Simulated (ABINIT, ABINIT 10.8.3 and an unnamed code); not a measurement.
# ZrSe2 (P-3m1): Bethe-Salpeter spectra with ABINIT

Aim: the absorption spectrum of ZrSe2 (P-3m1) with electron-hole interaction, and what each part of the kernel does.

Calculated with ABINIT 10.8.3 and the unnamed code; PBE and many-body steps on it, plane waves.

### Step 1. Starting point

The structure is trigonal, space group P-3m1 (No. 164). Conventional cell: a = 3.766 Å, b = 3.766 Å, c = 6.150 Å, α = 90.00°, β = 90.00°, γ = 120.00°. Nearest to Zr lie 6 Se at 2.69 Å. Se has 3 Zr at 2.69 Å nearest. Farther neighbours and most contacts between anions are not listed.

 The runs that relaxed it are not among those shown.

### Step 2. Empty states on the mesh, 3×3×2 mesh, 192 bands

This step: ABINIT 10.8.3; DFT, PBE, plane waves, norm-conserving pseudopotentials.

The sums over transitions need many empty states on a uniform mesh; this step solves for them.

Contents of run.abi:

```
acell 3*1.0 Angstrom
rprim 
  3.765999999623 0.000000000087 0.000000000000
  -1.882999999887 3.261451670282 0.000000000000
  0.000000000000 0.000000000000 6.150000000000
ntypat 2
znucl 40 34
natom 3
typat 1 2 2
xred 
  -0.000000000000 -0.000000000000 0.000000000000
  0.666666666667 0.333333333333 0.741954167574
  0.333333333333 0.666666666667 0.258045832426
pp_dirpath "pseudos"
pseudos "Zr.upf, Se.upf"
ecut 48
ngkpt 3 3 2
nshiftk 1
shiftk 0 0 0
kptopt 1
chksymbreak 0
iscf -2
irdden 1
istwfk *1
nband 192
nbdbuf 16
tolwfr 1e-09
nstep 60
prtvol 0
indata_prefix "in"
outdata_prefix "out"
tmpdata_prefix "tmp"
```

Started as:

```sh
$ OMP_NUM_THREADS=1 mpirun -n 8 abinit run.abi > log
```

Numbers of over 12 decimals in the logs are rounded to 6 here.

The log of the run:

```text
.Version 10.8.3 of ABINIT. v10.8.2 released Aug 2026.

 Symmetries : space group P-3 m 1 (#164); Bravais hP (primitive hexag.)
[... echo of the input left out ...]
== DATASET  1 ==================================================================
-   mpi_nproc: 8, omp_nthreads: 1 (-1 if OMP is not activated)
-    --> not optimal distribution: autoparal keyword recommended in input file <--

--- !DatasetInfo
iteration_state: {dtset: 1, }
dimensions: {natom: 3, nkpt: 6, mband: 192, nsppol: 1, nspinor: 1, nspden: 1, mpw: 8104, }
cutoff_energies: {ecut:  48.0, pawecutdg:  -1.0, }
[...]
3.33260    3.34104    3.34104    3.35478    3.37099    3.37685    3.37685    3.38283
   3.45062    3.45062    3.47212    3.49407    3.49782    3.49922    3.53384    3.53905
 prteigrs : prtvol=0 or 1, do not print more k-points.

== END DATASET(S) ==============================================================
================================================================================

 -outvars: echo values of variables after computation  --------
            nband         192
             nkpt           6
          spgroup         164
 [... the other variables as echoed above ...]

 Calculation completed.
```

Run time: 5.5 min. Hardware: 8 MPI ranks of AMD EPYC 7571, shared host; peak memory 0.91 GiB; 44 min of CPU time.

This step gave:

```yaml
gap: 0.4748 eV
k_of_the_valence_top: 0, 0, 0
k_of_the_conduction_bottom: 0.3333, 0, 0.5
least_direct_gap: 1.023 eV
k_points_computed: 6
lowest_point_of_the_top_converged_band_above_the_valence_top: 78.6602 eV
```

On this mesh the gap is 0.475 eV.

The density comes from a self-consistent run that is not shown.

### Step 3. Screening, 3×3×2 mesh, 176 bands, screening to 149.7 eV

The RPA dielectric matrix is built and inverted for each q.

This step: RPA screening on PBE, plane waves, norm-conserving pseudopotentials.

run.abi, as its differences from that of step 2:

```diff
@@ -21,10 +21,11 @@
 chksymbreak 0
-iscf -2
-irdden 1
 istwfk *1
-nband 192
-nbdbuf 16
-tolwfr 1e-09
-nstep 60
-prtvol 0
+occopt 1
+irdwfk 1
+optdriver 3
+nband 176
+ecuteps 5.5
+inclvkb 2
+awtr 1
+symchi 1
 indata_prefix "in"
```

The log of the run:

```text
.Version 10.8.3 of ABINIT. v10.8.2 released Aug 2026.

 Symmetries : space group P-3 m 1 (#164); Bravais hP (primitive hexag.)
[... echo of the input left out ...]
== DATASET  1 ==================================================================
-   mpi_nproc: 8, omp_nthreads: 1 (-1 if OMP is not activated)

--- !DatasetInfo
iteration_state: {dtset: 1, }
dimensions: {natom: 3, nkpt: 6, mband: 176, nsppol: 1, nspinor: 1, nspden: 1, mpw: 8104, }
cutoff_energies: {ecut:  48.0, pawecutdg:  -1.0, }
[...]
--------------------------------------------------------------------------------
[... chi0 elements left out ...]
 For q-point:  0.000010 0.000020 0.000030
  dielectric constant =  33.2374
  dielectric constant without local fields =  38.3912

  Average fulfillment of the sum rule on Im[epsilon] for q-point    1 :     45.70  [%]
[... wings left out ...]
  q-point number  2        q = ( 0.333333, 0.000000, 0.000000) [r.l.u.]
--------------------------------------------------------------------------------
[... chi0 elements left out ...]
  Average fulfillment of the sum rule on Im[epsilon] for q-point    2 :     47.79  [%]

 [... 4 further q-points ...]
```

It took 3.2 min on 8 MPI ranks; peak memory 2.2 GiB.

Numbers from this step:

| Property | Result |
| --- | --- |
| ε∞ with local fields, on this mesh, along the program's q direction | 33.24 |
| the same without local fields | 38.39 |
| plasma frequency | 33.09 eV |
| plane waves in the screening matrix | 313 |

Local fields lower ε∞ by 13 %. On a Γ-centred mesh this coarse the value itself is usually too large, while a short band sum pulls it down.

### Step 4. Self-energy, 3×3×2 mesh, 176 bands, screening to 149.7 eV

The self-energy is evaluated for the states that the input lists, and the levels follow from it, in one-shot runs by the linearised quasiparticle equation.

This step: G0W0 on PBE, plane waves, norm-conserving pseudopotentials.

run.abi, as its differences from that of step 3:

```diff
@@ -24,8 +24,17 @@
 irdwfk 1
-optdriver 3
+optdriver 4
 nband 176
+gwcalctyp 0
+ecutsigx 48
+symsigma 1
+nkptgw 2
+kptgw 
+  0.0000000000 0.0000000000 0.0000000000
+  0.3333333333 0.0000000000 0.5000000000
+bdgw 
+  28 32
+  29 32
 ecuteps 5.5
-inclvkb 2
-awtr 1
-symchi 1
+irdscr 1
+ppmodel 1
 indata_prefix "in"
```

The log of the run:

```text
.Version 10.8.3 of ABINIT. v10.8.2 released Aug 2026.

 Symmetries : space group P-3 m 1 (#164); Bravais hP (primitive hexag.)
[... echo of the input left out ...]
== DATASET  1 ==================================================================
-   mpi_nproc: 8, omp_nthreads: 1 (-1 if OMP is not activated)

--- !DatasetInfo
iteration_state: {dtset: 1, }
dimensions: {natom: 3, nkpt: 6, mband: 176, nsppol: 1, nspinor: 1, nspden: 1, mpw: 8104, }
cutoff_energies: {ecut:  48.0, pawecutdg:  -1.0, }
[...]
Band     E0 <VxcDFT>   SigX SigC(E0)      Z dSigC/dE  Sig(E)    E-E0       E
[...]
31   6.748 -13.119  -8.209  -4.416   0.792  -0.263 -12.728   0.391   7.138
       32   8.670 -14.961  -8.756  -5.390   0.778  -0.286 -14.327   0.634   9.304

== END DATASET(S) ==============================================================
================================================================================

 -outvars: echo values of variables after computation  --------
           etotal      0.0000000000E+00
            nband         176
             nkpt           6
          spgroup         164
 [... the other variables as echoed above ...]

 Calculation completed.
```

It took 36 s on 8 MPI ranks; peak memory 1.8 GiB; 4.7 min of CPU time.

This step gave:

* G0W0 gap on the points computed: 1.036 eV
* starting gap on the mesh: 0.4748 eV
* k of the valence top: 0, 0, 0
* k of the conduction bottom: 0.3333, 0, 0.5
* least direct G0W0 gap on the computed points: 1.755 eV

The gap on the mesh goes from 0.47 eV to 1.04 eV, a correction of +0.56 eV.

The gap opens by 0.561 eV; the next steps shift the empty bands rigidly by 0.561 eV. The least direct G0W0 gap is 1.755 eV, so this shift leaves the direct transitions −0.17 eV off.

### Step 5. Excitons

Optical absorption needs the electron-hole interaction, solved here in a basis of vertical transitions on the mesh.

This step: Bethe-Salpeter equation on PBE with a scissors shift, plane waves, norm-conserving pseudopotentials.

run.abi, as its differences from that of step 4:

```diff
@@ -24,17 +24,17 @@
 irdwfk 1
-optdriver 4
-nband 176
-gwcalctyp 0
-ecutsigx 48
-symsigma 1
-nkptgw 2
-kptgw 
-  0.0000000000 0.0000000000 0.0000000000
-  0.3333333333 0.0000000000 0.5000000000
-bdgw 
-  28 32
-  29 32
-ecuteps 5.5
+optdriver 99
+bs_calctype 1
+mbpt_sciss 0.561 eV
+bs_loband 25
+nband 37
+bs_exchange_term 1
+bs_coulomb_term 11
+bs_coupling 0
+bs_algorithm 1
+bs_freq_mesh 0 8 0.05 eV
+zcut 0.15 eV
+ecuteps 4
+ecutwfn 24
+inclvkb 2
 irdscr 1
-ppmodel 1
 indata_prefix "in"
```

The log of the run:

```text
.Version 10.8.3 of ABINIT. v10.8.2 released Aug 2026.

 Symmetries : space group P-3 m 1 (#164); Bravais hP (primitive hexag.)
[... echo of the input left out ...]
== DATASET  1 ==================================================================
-   mpi_nproc: 8, omp_nthreads: 1 (-1 if OMP is not activated)

--- !DatasetInfo
iteration_state: {dtset: 1, }
dimensions: {natom: 3, nkpt: 6, mband: 37, nsppol: 1, nspinor: 1, nspden: 1, mpw: 2886, }
cutoff_energies: {ecut:  24.0, pawecutdg:  -1.0, }
electrons: {nelect:   6.00000000E+01, charge:   0.00000000E+00, occopt:   1.00000000E+00, tsmear:   1.00000000E-02, }

 Exciton: Calculation of dielectric properties by solving the Bethe-Salpeter equation
 in frequency domain and reciprocal space on a transitions basis set.
 Based on a program developed by L. Reining, V. Olevano, F. Sottile,
 S. Albrecht, and G. Onida. Incorporated in ABINIT by M. Giantomassi.

.Using double precision arithmetic ; gwpc =  8

[... cell and pseudopotentials left out ...]
--------------------------------------------------------------------------------

 ==== K-mesh for the wavefunctions ====
 Number of points in the irreducible wedge :     6
[... list of points left out ...]
 Together with 12 symmetry operations and time-reversal symmetry
 yields    18 points in the full Brillouin Zone.

 ==== Q-mesh for the screening function ====
 Number of points in the irreducible wedge :     6
[... list of points left out ...]
 Together with 12 symmetry operations and time-reversal symmetry
 yields    18 points in the full Brillouin Zone.

 vcoul_init : cutoff-mode = AUXILIARY_FUNCTION
 q-points for optical limit:   1
     1)      0.000010    0.000020    0.000030
 setmesh: FFT mesh size selected  =    20x   20x   36
          total number of points  =        14400

 ==== Fundamental parameters for the solution of the Bethe-Salpeter equation: ====
 Algorithm: Direct diagonalization.
 Dimension of the v, W matrices,  npweps  = 197
 Cutoff for the wavefunctions,    npwwfn  = 2875
 Number of k-points in the IBZ,   nkibz   = 6
 Highest empty band included,     nband   = 37
 === Spin UP ===
 Number of resonant transitions          756
 Lowest occupied state                   25
 Highest occupied state                  30
 Lowest unoccupied state                 31
 Highest unoccupied state                37
 Minimum frequency [eV]           Emin    =   0.00
 Maximum frequency [eV]           Emax    =   8.00
 Frequency step [eV]              dE      =   0.05
 Lorentzian broadening [eV]       eta     =   0.15
 RPA L0 with KS energies and KS wavefunctions
 Scissors operator energy [eV] =          0.56
 Local fields effects (v term) included
 Excitonic effects (W term) included
 Full W_GG' included
 W is read from an external SCR file
 Resonant-only calculation (Hermitian case)

 Calculating epsilon_Macro(q-->0,w), along the following directions:
 q = (  0.980912  0.000000  0.000000) [r.l.u.]
 q = (  0.000000  0.980912  0.000000) [r.l.u.]
 q = (  0.000000  0.000000  1.849669) [r.l.u.]
 q = (  1.132659 -0.566330  0.000000) [r.l.u.]
 q = (  0.000000  0.980912  0.000000) [r.l.u.]
 q = (  0.000000  0.000000  1.849669) [r.l.u.]
 Number of electrons calculated from density =   59.5518; Expected =   60.0000
 average of density, n =  0.116824
 r_s =    1.2690
 omega_plasma =   32.9702 [eV]

. Writing resonant excitonic Hamiltonian on file out_BSR; file size=   0.00 [Gb].
 Direct diagonalization of the resonant excitonic Hamiltonian, Matrix size= 756
. Using LAPACK sequential version.
 Excitonic eigenvalues in eV up to n=   32
   1.41494   1.45281   1.45311   1.45621   1.47392   1.47471   1.77492   1.77911
   1.77922   1.77927   1.84601   1.84885   1.86803   1.96234   1.98344   2.00077
   2.03533   2.03920   2.05002   2.11666   2.12865   2.15431   2.15743   2.16564
   2.26239   2.35543   2.39344   2.39437   2.40691   2.41216   2.41231   2.48765

 First excitonic eigenvalue=    1.41 [eV]
 Last  excitonic eigenvalue=   17.23 [eV]

 GW  direct gap       1.58  0.00 [eV]
 EXC direct gap       1.41  0.00 [eV]
 EXC binding energy   0.17  0.00 [eV]

 Excitonic eigenvalues up to the GW energy gap [eV]
  1 (  1.41  0.00)
  2 (  1.45  0.00)
  3 (  1.45  0.00)
  4 (  1.46  0.00)
  5 (  1.47  0.00)
  6 (  1.47  0.00)

 Macroscopic dielectric function:
 omega [eV] <KS_RPA_nlf>  <GW_RPA_nlf>  <BSE>
   0.0000  35.1532   0.0000  26.3974   0.0000  29.0979   0.0000
   0.0500  35.1919   0.2469  26.4112   0.0849  29.1184   0.1274
   0.1000  35.3086   0.4985  26.4526   0.1706  29.1801   0.2562
   0.1500  35.5052   0.7598  26.5221   0.2577  29.2836   0.3880
   0.2000  35.7853   1.0362  26.6201   0.3470  29.4300   0.5243
   0.2500  36.1536   1.3339  26.7476   0.4394  29.6210   0.6668
   0.3000  36.6170   1.6607  26.9055   0.5357  29.8587   0.8175
   0.3500  37.1840   2.0259  27.0952   0.6369  30.1459   0.9786
   0.4000  37.8660   2.4416  27.3184   0.7442  30.4860   1.1526
   0.4500  38.6770   2.9239  27.5772   0.8588  30.8831   1.3427

 Writing KS-RPA macroscopic dielectric function without local fields to file: out_RPA_NLF_MDF
 Writing GW-RPA macroscopic dielectric function without local fields to file: out_GW_NLF_MDF
 Writing EXC Macroscopic dielectric function to file: out_EXC_MDF

== END DATASET(S) ==============================================================
================================================================================

 -outvars: echo values of variables after computation  --------
           etotal      0.0000000000E+00
            nband          37
             nkpt           6
          spgroup         164
 [... the other variables as echoed above ...]

 Calculation completed.
```

Run time: 37 s. Hardware: 8 MPI ranks; peak memory 0.82 GiB.

This step gave:

```
direct gap of the transition levels                            : 1.584 eV
transitions in the window                                      : 756
first strong exciton (over a fiftieth of the strongest listed) : 1.453 eV
lowest state                                                   : 1.415 eV
binding of the lowest state below the direct gap               : 0.1694 eV
Coulomb term of one mesh cell                                  : 0.1111 eV
```

The binding is 1.5 times the screened Coulomb term of one mesh cell (0.11 eV), so it is not shown settled.

The lowest state lies at 1.415 eV, 0.169 eV under the direct gap.

Lines within 3 meV are set at the lowest of them, and the highest group, which the list may cut short, is left out. Exciton lines, with heights relative to the strongest:

```tsv
position (eV)	lines merged	oscillator strength, relative
1.415	1	0.1
1.453	2	100
1.456	1	0.4
1.474	2	1.2
1.775	1	0.1
1.779	3	6.3
1.846	2	31
1.868	1	9.4
1.962	1	3.0
1.983	1	37
```

The ε₂ has structure finer than the step of the table below, so its rows give means over 0.25 eV, whole bins alone (the curve runs from 0 to 7.95 eV). Peaks (eV: height): BSE 1.450: 60.5, 1.950: 60.8, 5.850: 11.3; no electron-hole interaction 2.150: 53.7, 4.700: 12.7, 5.950: 13.7; Kohn-Sham, no shift 1.550: 53.2, 4.150: 12.7, 5.400: 13.6, 7.650: 10.1.

Mean over the three Cartesian directions of q; broadening 0.15 eV; transition window only. Limits: finite bands, cutoff and mesh; no spin-orbit coupling; coarse k mesh; exciton not shown settled in the k mesh. ε₂ against photon energy; means over each step:

```tsv
photon energy (eV)	BSE	no electron-hole interaction	Kohn-Sham, no shift
0.25	0.676	0.444	1.37
0.50	1.58	0.996	3.65
0.75	3.20	1.84	10.3
1.00	7.34	3.50	34.5
1.25	25.2	8.15	45.0
1.50	51.1	27.6	48.2
1.75	43.7	45.8	44.6
2.00	53.9	46.2	33.6
2.25	27.7	46.5	11.9
2.50	16.4	39.1	5.04
2.75	6.55	15.7	3.92
3.00	3.47	5.97	3.10
3.25	3.18	4.07	2.95
3.50	2.98	3.43	5.28
3.75	4.92	2.85	6.82
4.00	6.18	4.65	9.65
4.25	7.02	6.55	9.82
4.50	8.91	8.71	6.14
4.75	7.11	11.0	10.7
5.00	5.85	6.13	10.4
5.25	9.87	9.67	11.2
5.50	8.03	10.9	11.3
5.75	9.61	10.3	8.09
6.00	8.15	12.3	8.12
6.25	5.89	8.30	5.77
6.50	4.17	8.38	5.57
6.75	4.01	6.20	4.04
7.00	4.01	5.63	3.57
7.25	4.88	4.48	3.35
7.50	4.33	3.66	7.15
7.75	4.04	3.17	7.93
```

### Step 6. Triplet (no exchange term)

run.abi, as its differences from that of step 5:

```diff
@@ -27,5 +27,5 @@
 mbpt_sciss 0.561 eV
-bs_loband 25
-nband 37
-bs_exchange_term 1
+bs_loband 26
+nband 33
+bs_exchange_term 0
 bs_coulomb_term 11
@@ -33,3 +33,3 @@
 bs_algorithm 1
-bs_freq_mesh 0 8 0.05 eV
+bs_freq_mesh 0 6 0.05 eV
 zcut 0.15 eV
```

The log of the run:

```text
.Version 10.8.3 of ABINIT. v10.8.2 released Aug 2026.

 Symmetries : space group P-3 m 1 (#164); Bravais hP (primitive hexag.)
[... echo of the input left out ...]
== DATASET  1 ==================================================================
-   mpi_nproc: 8, omp_nthreads: 1 (-1 if OMP is not activated)

--- !DatasetInfo
iteration_state: {dtset: 1, }
dimensions: {natom: 3, nkpt: 6, mband: 33, nsppol: 1, nspinor: 1, nspden: 1, mpw: 2886, }
cutoff_energies: {ecut:  24.0, pawecutdg:  -1.0, }
electrons: {nelect:   6.00000000E+01, charge:   0.00000000E+00, occopt:   1.00000000E+00, tsmear:   1.00000000E-02, }

 Exciton: Calculation of dielectric properties by solving the Bethe-Salpeter equation
 in frequency domain and reciprocal space on a transitions basis set.
 Based on a program developed by L. Reining, V. Olevano, F. Sottile,
 S. Albrecht, and G. Onida. Incorporated in ABINIT by M. Giantomassi.

.Using double precision arithmetic ; gwpc =  8

[... cell and pseudopotentials left out ...]
--------------------------------------------------------------------------------

 ==== K-mesh for the wavefunctions ====
 Number of points in the irreducible wedge :     6
[... list of points left out ...]
 Together with 12 symmetry operations and time-reversal symmetry
 yields    18 points in the full Brillouin Zone.

 ==== Q-mesh for the screening function ====
 Number of points in the irreducible wedge :     6
[... list of points left out ...]
 Together with 12 symmetry operations and time-reversal symmetry
 yields    18 points in the full Brillouin Zone.

 vcoul_init : cutoff-mode = AUXILIARY_FUNCTION
 q-points for optical limit:   1
     1)      0.000010    0.000020    0.000030
 setmesh: FFT mesh size selected  =    20x   20x   36
[...]
average of density, n =  0.116824
 r_s =    1.2690
 omega_plasma =   32.9702 [eV]

. Writing resonant excitonic Hamiltonian on file out_BSR; file size=   0.00 [Gb].
 Direct diagonalization of the resonant excitonic Hamiltonian, Matrix size= 270
. Using LAPACK sequential version.
 Excitonic eigenvalues in eV up to n=   32
   1.39380   1.40222   1.40560   1.42004   1.46749   1.46862   1.76772   1.77083
   1.77377   1.77627   1.79769   1.80475   1.81137   1.94162   1.94413   1.96380
   2.02717   2.03257   2.03752   2.06554   2.08343   2.10179   2.13999   2.15272
   2.15634   2.33797   2.37964   2.38867   2.39935   2.40246   2.41083   2.44816

 First excitonic eigenvalue=    1.39 [eV]
 Last  excitonic eigenvalue=    6.93 [eV]

 GW  direct gap       1.58  0.00 [eV]
 EXC direct gap       1.39  0.00 [eV]
 EXC binding energy   0.19  0.00 [eV]

 Excitonic eigenvalues up to the GW energy gap [eV]
  1 (  1.39  0.00)
  2 (  1.40  0.00)
  3 (  1.41  0.00)
  4 (  1.42  0.00)
  5 (  1.47  0.00)
  6 (  1.47  0.00)

 Macroscopic dielectric function:
 omega [eV] <KS_RPA_nlf>  <GW_RPA_nlf>  <BSE>
   0.0000  31.8586   0.0000  23.3836   0.0000  28.5742   0.0000
   0.0500  31.8971   0.2455  23.3972   0.0838  28.5999   0.1606
   0.1000  32.0130   0.4956  23.4381   0.1684  28.6772   0.3233
[...]
0.4000  34.5558   2.4298  24.2930   0.7354  30.3283   1.4787
   0.4500  35.3626   2.9105  24.5487   0.8489  30.8351   1.7312

 Writing KS-RPA macroscopic dielectric function without local fields to file: out_RPA_NLF_MDF
 Writing GW-RPA macroscopic dielectric function without local fields to file: out_GW_NLF_MDF
 Writing EXC Macroscopic dielectric function to file: out_EXC_MDF

== END DATASET(S) ==============================================================
================================================================================

 -outvars: echo values of variables after computation  --------
           etotal      0.0000000000E+00
            nband          33
             nkpt           6
          spgroup         164
 [... the other variables as echoed above ...]

 Calculation completed.
```

It took 13 s on 8 MPI ranks; peak memory 0.81 GiB.

The lowest triplet lies at 1.394 eV; without spin-orbit coupling triplets are dark, so no spectrum is read.

(Part 1 of 3 ends here.)

[Paths, hosts, dates, memory and timing lines, banners, echoed tables and standing remarks are left out of the program output.]

[Logs are printed without paths, hosts, clocks, repeated set-up lines and the standing remarks that a program may print on its own settings, such as how far it seeks lower states.]

[Runs of the session that timed out or met a known fault of the program may be left out.]

[Hosts, paths, dates, database ids (printed as entryN), source tags and the programs' standing remarks are cut or masked in the printed files.]

[G0W0 gaps are taken among the corrected bands and points alone; a level outside them can change the order at an edge.]

[Where the unnamed code stands beside ABINIT at settings called matched, ABINIT's density can come from a denser mesh and the files from another edition; pairs whose starting gaps differed by over 0.03 eV were left out, so agreement reads better than it is.]
